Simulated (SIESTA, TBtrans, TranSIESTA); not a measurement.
# point contact of two Cu(111) tips, apexes (Cu and Cu) 2.92 Å apart as built, 3 x 3 cell (relaxed at zero bias, lead layers held): electron transport

The experiment to be met: in break junctions of the monovalent metals, Cu among them, the last plateau before tunnelling lies close to 1 G0 and is taken as a one-atom contact (Quantum properties of atomic-sized conductors (review, 2002), arXiv cond-mat/0208239). Which level of theory is enough for the transmission of point contact of two Cu(111) tips, apexes (Cu and Cu) 2.92 Å apart as built, 3 x 3 cell (relaxed at zero bias, lead layers held)? The current runs along the third cell vector; the first and last atoms are layers of the leads.

Method: PBE, numerical atomic orbitals (SZP), PseudoDojo norm-conserving files converted to PSML; other levels are named step by step, in the first sound run; inputs show where later runs differ, in SIESTA 5.4.2, TBtrans 5.4.2 and TranSIESTA 5.4.2.

In doubt: a PseudoDojo file used here is known to give poor structures and forces, which bears on pressures, cells, forces and phonons.

### Step 1. Set-up

The cell holds 71 atoms: 71 Cu. Cell: a = 7.722 Å, b = 7.722 Å, c = 23.725 Å, α = 90.0°, β = 90.0°, γ = 60.0°. Regions: left electrode layer, 27 atoms (27 Cu); scattering region, 17 atoms (17 Cu); right electrode layer, 27 atoms (27 Cu). The structure's axis is c.

### Step 2. Relaxing the channel

Contact distances set the coupling to the leads, so they are relaxed before any transport step; the lead layers are held so that they stay copies of the electrode cell.

The input, RELAX.fdf:

```
SystemLabel RELAX
NumberOfAtoms 71
NumberOfSpecies 1
%block ChemicalSpeciesLabel
  1 29 Cu
%endblock ChemicalSpeciesLabel
LatticeConstant 1.0 Ang
%block LatticeVectors
  7.721606 0.000000 0.000000
  3.860803 6.687107 0.000000
  0.000000 0.000000 23.725394
%endblock LatticeVectors
AtomicCoordinatesFormat Ang
%block AtomicCoordinatesAndAtomicSpecies
  0.000000 0.000000 1.050777 1
  1.286934 2.229036 1.050777 1
  2.573869 4.458071 1.050777 1
  2.573869 0.000000 1.050777 1
  3.860803 2.229036 1.050777 1
  5.147737 4.458071 1.050777 1
  5.147737 0.000000 1.050777 1
  6.434672 2.229036 1.050777 1
  7.721606 4.458071 1.050777 1
  1.286934 0.743012 3.152332 1
  2.573869 2.972048 3.152332 1
  3.860803 5.201083 3.152332 1
  3.860803 0.743012 3.152332 1
  5.147737 2.972048 3.152332 1
  6.434672 5.201083 3.152332 1
  6.434672 0.743012 3.152332 1
  7.721606 2.972048 3.152332 1
  9.008540 5.201083 3.152332 1
  2.573869 1.486024 5.253887 1
  3.860803 3.715059 5.253887 1
  5.147737 5.944095 5.253887 1
  5.147737 1.486024 5.253887 1
  6.434672 3.715059 5.253887 1
  7.721606 5.944095 5.253887 1
  7.721606 1.486024 5.253887 1
  9.008540 3.715059 5.253887 1
  10.295475 5.944095 5.253887 1
  5.147737 4.458071 7.355442 1
  3.860803 2.229036 7.355442 1
  6.434672 2.229036 7.355442 1
  5.147737 2.972048 9.351920 1
  5.147737 2.972048 12.271920 1
  5.147737 4.458071 14.268397 1
  3.860803 2.229036 14.268397 1
  6.434672 2.229036 14.268397 1
  2.573869 1.486024 16.369952 1
  3.860803 3.715059 16.369952 1
  5.147737 5.944095 16.369952 1
  5.147737 1.486024 16.369952 1
  6.434672 3.715059 16.369952 1
  7.721606 5.944095 16.369952 1
  7.721606 1.486024 16.369952 1
  9.008540 3.715059 16.369952 1
  10.295475 5.944095 16.369952 1
  0.000000 0.000000 18.471507 1
  1.286934 2.229036 18.471507 1
  2.573869 4.458071 18.471507 1
  2.573869 0.000000 18.471507 1
  3.860803 2.229036 18.471507 1
  5.147737 4.458071 18.471507 1
  5.147737 0.000000 18.471507 1
  6.434672 2.229036 18.471507 1
  7.721606 4.458071 18.471507 1
  1.286934 0.743012 20.573062 1
  2.573869 2.972048 20.573062 1
  3.860803 5.201083 20.573062 1
  3.860803 0.743012 20.573062 1
  5.147737 2.972048 20.573062 1
  6.434672 5.201083 20.573062 1
  6.434672 0.743012 20.573062 1
  7.721606 2.972048 20.573062 1
  9.008540 5.201083 20.573062 1
  2.573869 1.486024 22.674617 1
  3.860803 3.715059 22.674617 1
  5.147737 5.944095 22.674617 1
  5.147737 1.486024 22.674617 1
  6.434672 3.715059 22.674617 1
  7.721606 5.944095 22.674617 1
  7.721606 1.486024 22.674617 1
  9.008540 3.715059 22.674617 1
  10.295475 5.944095 22.674617 1
%endblock AtomicCoordinatesAndAtomicSpecies
XC.Functional GGA
XC.Authors PBE
PAO.BasisSize SZP
PAO.EnergyShift 0.01 Ry
PAO.SplitNorm 0.15
Mesh.Cutoff 300 Ry
ElectronicTemperature 800 K
Spin non-polarized
MaxSCFIterations 100
SCF.MustConverge false
SCF.DM.Tolerance 0.0002
SCF.H.Tolerance 0.002 eV
SCF.Mixer.Method Pulay
SCF.Mixer.Weight 0.05
SCF.Mixer.History 10
WriteMullikenPop 1
%block kgrid.MonkhorstPack
  4 0 0 0.0
  0 4 0 0.0
  0 0 2 0.0
%endblock kgrid.MonkhorstPack
MD.TypeOfRun Broyden
MD.Steps 30
MD.MaxForceTol 0.05 eV/Ang
MD.MaxDispl 0.15 Ang
Geometry.Must.Converge false
WriteForces true
WriteMDXmol true
%block Geometry.Constraints
  atom [1 -- 27]
  atom [36 -- 71]
%endblock Geometry.Constraints
```

Run with:

```
$ OMP_NUM_THREADS=1 mpirun -n 8 siesta RELAX.fdf > relax.out
```

Log:

```text
[set-up: chosen lines alone; mixer, timer, moment and ruler lines and repeats of a warning are left out throughout]
                           *  WELCOME TO SIESTA  *
reinit: Reading from file RELAX.fdf
reinit: System Label: RELAX
Semicore shell(s) with  8 electrons included in the valence for Cu
%block PAO.Basis                 # Define Basis set
# WARNING: This information might be incomplete!
Cu                    5                    # Species label, number of l-shells
 n=3   0   1                         # n, l, Nzeta
   2.152
   1.000
 n=4   0   1                         # n, l, Nzeta
   6.292
   1.000
 n=3   1   1                         # n, l, Nzeta
   2.384
   1.000
 n=4   1   1                         # n, l, Nzeta
   6.292
   1.000
 n=3   2   1                         # n, l, Nzeta
   4.057
   1.000
%endblock PAO.Basis
siesta: System type = bulk
initatomlists: Number of atoms, orbitals, and projectors:     71   923  1278
redata: Spin configuration                          = none
redata: Mesh Cutoff                                 =   300.0000 Ry
redata: Max. number of SCF Iter                     =      100
Total number of electrons:  1349.000000
siesta: k-grid: Number of k-points = 23
  [ 1 -- 27 ]
  [ 36 -- 71 ]
                        Begin Broyden opt. move =      0
Attempting to read DM from file... Failed...
InitMesh: MESH = 72 x 72 x 250 = 1296000
InitMesh: Mesh cutoff (required, used) =   300.000   306.871 Ry
[...]
iscf     Eharris(eV)        E_KS(eV)     FreeEng(eV)     dDmax    Ef(eV) dHmax(eV)
   scf:    1  -361000.691365  -364502.515731  -364504.054080  1.196051  3.448782107.672710
   scf:    2  -302338.938712  -347071.044130  -347071.635735  1.848598  3.515718528.906722
   scf:    3  -361573.951427  -365495.872928  -365496.937127  1.847415  2.178640 51.145479
   scf:    4  -365824.778150  -365736.326884  -365737.103993  0.287040  1.181897 59.715765
   scf:    5  -366260.517101  -366069.562434  -366070.120006  0.256169 -0.286229 25.129014
   scf:    6  -366107.178921  -366111.411226  -366111.908976  0.057610 -0.680370 21.662635
   scf:    7  -366200.028684  -366170.108310  -366170.531123  0.106600 -1.430636  5.761258
   scf:    8  -366198.022038  -366187.734187  -366188.087963  0.091739 -1.942842  7.000773
   scf:    9  -366198.661132  -366196.930013  -366197.269069  0.056641 -1.923302  2.829361
   scf:   10  -366197.287635  -366197.125016  -366197.468156  0.005980 -1.893274  2.993481
   scf:   11  -366196.869534  -366197.487375  -366197.850310  0.042236 -1.716304  2.068673
   scf:   12  -366197.956198  -366197.906736  -366198.253348  0.020580 -1.818158  1.262583
[... 113 or more further cycles, with the geometry moves between them ...]
   scf:    1  -366198.152799  -366198.795564  -366199.148523  0.004351 -1.853832  1.273661
   scf:    2  -365622.514835  -366008.571073  -366008.899298  0.102149 -2.011113 43.986546
   scf:    3  -366204.561548  -366198.954845  -366199.302993  0.098159 -1.863103  0.191833
   scf:    4  -366198.957938  -366198.957010  -366199.305164  0.000126 -1.863297  0.090252
   scf:    5  -366198.950520  -366198.954144  -366199.302419  0.000392 -1.862480  0.130255
   scf:    6  -366198.959790  -366198.958798  -366199.306622  0.001155 -1.864875  0.011142
   scf:    7  -366198.958836  -366198.958825  -366199.306645  0.000069 -1.864991  0.004303
   scf:    8  -366198.958853  -366198.958840  -366199.306648  0.000026 -1.865006  0.002678
mix: Pulay -- inversion failed, > SVD [rank/size] 4 / 7
   scf:    9  -366198.958852  -366198.958846  -366199.306649  0.000010 -1.864993  0.003032
   scf:   10  -366198.958852  -366198.958849  -366199.306649  0.000008 -1.864982  0.002853
   scf:   11  -366198.958855  -366198.958852  -366199.306650  0.000007 -1.864972  0.002667
   scf:   12  -366198.958911  -366198.958882  -366199.306652  0.000078 -1.864796  0.000637
SCF Convergence by DM+H criterion
max |DM_out - DM_in|         :     0.0000775845
max |H_out - H_in|      (eV) :     0.0006372600
SCF cycle converged after 12 iterations
[...]
siesta: E_KS(eV) =          -366198.9589
[...]
Max    0.028070    constrained
[...]
outcoor: Relaxed atomic coordinates (Ang):
[...]
siesta: Final energy (eV):
siesta:  Band Struct. =  -50814.036170
siesta:       Kinetic =  167427.855424
siesta:       Hartree =  635164.556336
siesta:         Edftu =       0.000000
siesta:       Eso     =       0.000000
siesta:    Ext. field =       0.000000
siesta:         Exch. =  -42710.953480
siesta:         Corr. =   -2255.522845
siesta:     Bulk bias =       0.000000
siesta:   Exch.-corr. =  -44966.476325
siesta:  Ion-electron =-1442091.843643
siesta:       Ion-ion =  318266.949326
siesta:       Ekinion =       0.000000
siesta: D3 dispersion =       0.000000
siesta:         Total = -366198.958882
siesta:         Fermi =      -1.864796
[...]
WARNING: BASIS_ENTHALPY and BASIS_HARRIS_ENTHALPY files are deprecated. They will be removed in future releases.
[...]
Job completed
Job completed
```

Elapsed: 2.9 h, on 8 MPI ranks of Arm Neoverse N1, shared host; peak memory 1.9 GiB.

Relaxation path:

```csv
step,energy less that of the first step (eV)
1,0.0000
3,-0.6251
6,10.5734
8,-0.7425
10,0.1103
13,1.6126
15,-0.6122
17,-0.4976
20,-0.8950
22,-0.9368
```

The atoms that moved most (Å):

```csv
atom,dx,dy,dz,length
Cu31,0.000,0.000,-0.296,0.296
Cu32,0.000,0.000,0.281,0.281
Cu28,0.000,-0.054,-0.205,0.212
Cu30,-0.047,0.027,-0.205,0.212
Cu29,0.047,0.027,-0.205,0.212
Cu33,0.000,-0.058,0.200,0.208
Cu35,-0.050,0.029,0.200,0.208
Cu34,0.050,0.029,0.200,0.208
```

Numbers from this step:

```yaml
free_energy: -366199.3067 eV
fermi_energy: -1.865 eV
orbitals: 923
largest_force_component_on_a_free_atom: 0.02807 eV/Å
geometry_steps: 23
```

The path lists 10 of the run's 23 geometries, picked evenly, with step numbers rebuilt afterwards that can be off by one. From the first geometry to the last the energy changes by -0.940 eV.

### Step 3. One principal layer of the lead

This step: PBE, numerical atomic orbitals (SZP), PseudoDojo norm-conserving files converted to PSML; periodic bulk run (SIESTA 5.4.2).

System of this step: principal layer of the lead. The cell holds 27 atoms: 27 Cu. Its edges and angles: a = 7.722 Å, b = 7.722 Å, c = 6.305 Å, α = 90.0°, β = 90.0°, γ = 60.0°. The structure's axis is c.

The half-infinite leads enter through self-energies, which come from the Hamiltonian of one bulk principal layer. This run also gives the lead's Fermi level, to which the junction is matched.

The input, ELEC.fdf:

```
SystemLabel ELEC
NumberOfAtoms 27
NumberOfSpecies 1
%block ChemicalSpeciesLabel
  1 29 Cu
%endblock ChemicalSpeciesLabel
LatticeConstant 1.0 Ang
%block LatticeVectors
  7.721606 0.000000 0.000000
  3.860803 6.687107 0.000000
  0.000000 0.000000 6.304665
%endblock LatticeVectors
AtomicCoordinatesFormat Ang
%block AtomicCoordinatesAndAtomicSpecies
  0.000000 0.000000 1.050777 1
  1.286934 2.229036 1.050777 1
  2.573869 4.458071 1.050777 1
  2.573869 0.000000 1.050777 1
  3.860803 2.229036 1.050777 1
  5.147737 4.458071 1.050777 1
  5.147737 0.000000 1.050777 1
  6.434672 2.229036 1.050777 1
  7.721606 4.458071 1.050777 1
  1.286934 0.743012 3.152332 1
  2.573869 2.972048 3.152332 1
  3.860803 5.201083 3.152332 1
  3.860803 0.743012 3.152332 1
  5.147737 2.972048 3.152332 1
  6.434672 5.201083 3.152332 1
  6.434672 0.743012 3.152332 1
  7.721606 2.972048 3.152332 1
  9.008540 5.201083 3.152332 1
  2.573869 1.486024 5.253887 1
  3.860803 3.715059 5.253887 1
  5.147737 5.944095 5.253887 1
  5.147737 1.486024 5.253887 1
  6.434672 3.715059 5.253887 1
  7.721606 5.944095 5.253887 1
  7.721606 1.486024 5.253887 1
  9.008540 3.715059 5.253887 1
  10.295475 5.944095 5.253887 1
%endblock AtomicCoordinatesAndAtomicSpecies
XC.Functional GGA
XC.Authors PBE
PAO.BasisSize SZP
PAO.EnergyShift 0.01 Ry
PAO.SplitNorm 0.15
Mesh.Cutoff 300 Ry
ElectronicTemperature 300 K
Spin non-polarized
MaxSCFIterations 200
SCF.MustConverge true
SCF.DM.Tolerance 0.0001
SCF.H.Tolerance 0.001 eV
SCF.Mixer.Method Pulay
SCF.Mixer.Weight 0.05
SCF.Mixer.History 10
WriteMullikenPop 1
%block kgrid.MonkhorstPack
  4 0 0 0.0
  0 4 0 0.0
  0 0 16 0.0
%endblock kgrid.MonkhorstPack
Diag.ParallelOverK true
TS.HS.Save true
TS.DE.Save true
```

Run with:

```
$ OMP_NUM_THREADS=1 mpirun -n 8 siesta ELEC.fdf > periodic.lead.out
```

Log:

```text
[set-up: chosen lines alone; mixer, timer, moment and ruler lines and repeats of a warning are left out throughout]
                           *  WELCOME TO SIESTA  *
reinit: Reading from file ELEC.fdf
reinit: System Label: ELEC
Semicore shell(s) with  8 electrons included in the valence for Cu
%block PAO.Basis                 # Define Basis set
# WARNING: This information might be incomplete!
Cu                    5                    # Species label, number of l-shells
 n=3   0   1                         # n, l, Nzeta
   2.152
   1.000
 n=4   0   1                         # n, l, Nzeta
   6.292
   1.000
 n=3   1   1                         # n, l, Nzeta
   2.384
   1.000
 n=4   1   1                         # n, l, Nzeta
   6.292
   1.000
 n=3   2   1                         # n, l, Nzeta
   4.057
   1.000
%endblock PAO.Basis
siesta: System type = bulk
initatomlists: Number of atoms, orbitals, and projectors:     27   351   486
redata: Spin configuration                          = none
redata: Mesh Cutoff                                 =   300.0000 Ry
redata: Max. number of SCF Iter                     =      200
Total number of electrons:   513.000000
siesta: k-grid: Number of k-points = 140
Attempting to read DM from file... Failed...
InitMesh: MESH = 72 x 72 x 72 = 373248
InitMesh: Mesh cutoff (required, used) =   300.000   320.398 Ry
[...]
iscf     Eharris(eV)        E_KS(eV)     FreeEng(eV)     dDmax    Ef(eV) dHmax(eV)
   scf:    1  -138677.198516  -139080.164272  -139080.219045  0.904318  3.760346 20.750920
   scf:    2  -139157.797768  -139119.675837  -139119.728271  0.114599  3.101457 18.394550
   scf:    3  -139317.722467  -139266.201471  -139266.219718  0.566970 -1.146819  0.704127
   scf:    4  -139266.099659  -139266.472951  -139266.491629  0.030786 -0.906227  0.936573
   scf:    5  -139263.868782  -139265.323145  -139265.341903  0.021566 -0.901507  1.635295
   scf:    6  -139267.222703  -139266.655589  -139266.675464  0.034764 -1.150373  0.016906
   scf:    7  -139266.656319  -139266.656000  -139266.675841  0.000360 -1.150377  0.014566
   scf:    8  -139266.656045  -139266.656023  -139266.675864  0.000309 -1.165554  0.012416
mix: Pulay -- inversion failed, > SVD [rank/size] 4 / 7
   scf:    9  -139266.656013  -139266.656018  -139266.675859  0.000007 -1.165569  0.012738
   scf:   10  -139266.656037  -139266.656028  -139266.675868  0.000014 -1.165446  0.011984
   scf:   11  -139266.656045  -139266.656037  -139266.675875  0.000014 -1.165333  0.011272
   scf:   12  -139266.656048  -139266.656043  -139266.675880  0.000018 -1.164535  0.009712
   scf:   13  -139266.656163  -139266.656117  -139266.675934  0.000206 -1.163650  0.000136
   scf:   14  -139266.656118  -139266.656117  -139266.675934  0.000001 -1.163646  0.000135
SCF Convergence by DM+H criterion
max |DM_out - DM_in|         :     0.0000009243
max |H_out - H_in|      (eV) :     0.0001347857
SCF cycle converged after 14 iterations
[...]
siesta: E_KS(eV) =          -139266.6561
[...]
Max    0.000020    constrained
[...]
siesta: Final energy (eV):
siesta:  Band Struct. =  -19027.970097
siesta:       Kinetic =   63590.104693
siesta:       Hartree =   41668.559823
siesta:         Edftu =       0.000000
siesta:       Eso     =       0.000000
siesta:    Ext. field =       0.000000
siesta:         Exch. =  -16234.106318
siesta:         Corr. =    -860.920317
siesta:     Bulk bias =       0.000000
siesta:   Exch.-corr. =  -17095.026635
siesta:  Ion-electron = -148285.148986
siesta:       Ion-ion =  -79145.145013
siesta:       Ekinion =       0.000000
siesta: D3 dispersion =       0.000000
siesta:         Total = -139266.656117
siesta:         Fermi =      -1.163646
[...]
WARNING: BASIS_ENTHALPY and BASIS_HARRIS_ENTHALPY files are deprecated. They will be removed in future releases.
[...]
Mulliken Atomic Populations:
Atom #   charge [q] valence [e]  Species
     1     0.000000   19.000000  Cu
     2    -0.000000   19.000000  Cu
     3    -0.000000   19.000000  Cu
     4     0.000001   18.999999  Cu
     5    -0.000000   19.000000  Cu
     6    -0.000000   19.000000  Cu
     7     0.000001   18.999999  Cu
     8    -0.000000   19.000000  Cu
     9    -0.000000   19.000000  Cu
    10     0.000001   18.999999  Cu
    11    -0.000000   19.000000  Cu
    12    -0.000000   19.000000  Cu
    13     0.000000   19.000000  Cu
    14    -0.000000   19.000000  Cu
    15    -0.000000   19.000000  Cu
    16     0.000001   18.999999  Cu
    17    -0.000000   19.000000  Cu
    18    -0.000000   19.000000  Cu
    19    -0.000000   19.000000  Cu
    20    -0.000000   19.000000  Cu
    21     0.000000   19.000000  Cu
    22    -0.000000   19.000000  Cu
    23    -0.000000   19.000000  Cu
    24     0.000000   19.000000  Cu
    25    -0.000000   19.000000  Cu
    26    -0.000000   19.000000  Cu
    27     0.000000   19.000000  Cu
--------------------
 Total    -0.000000
[...]
Job completed
Job completed
```

Run time: 1.9 min. Hardware: 8 MPI ranks; peak memory 1.6 GiB.

This step gave:

| Quantity | Value |
| --- | --- |
| free energy | -139266.6759 eV |
| Fermi energy | -1.164 eV |
| orbitals | 351 |
| largest coupling past the next principal layer | 0 eV |

SIESTA lists orbital radii in bohr. The longest on the lead's atoms, 6.29 bohr, is 3.33 Å, so two such orbitals overlap up to 6.66 Å; the nearest atoms of layers two apart are 8.54 Å apart. The projectors of the pseudopotentials let the Hamiltonian reach a little farther than the overlap.

The open system couples each principal layer to its neighbours alone. The stored Hamiltonian has no element past the next layer.

[end of part 1 of 4]

[Logs are printed without paths, hosts, clocks, repeated set-up lines and the standing remarks that a program may print on its own settings, such as how far it seeks lower states.]

[Hosts, paths, dates, database ids (printed as entryN), source tags and the programs' standing remarks are cut or masked in the printed files.]

[The hand estimate by Mott's formula is printed only where it lies within 25 % of the full integral.]
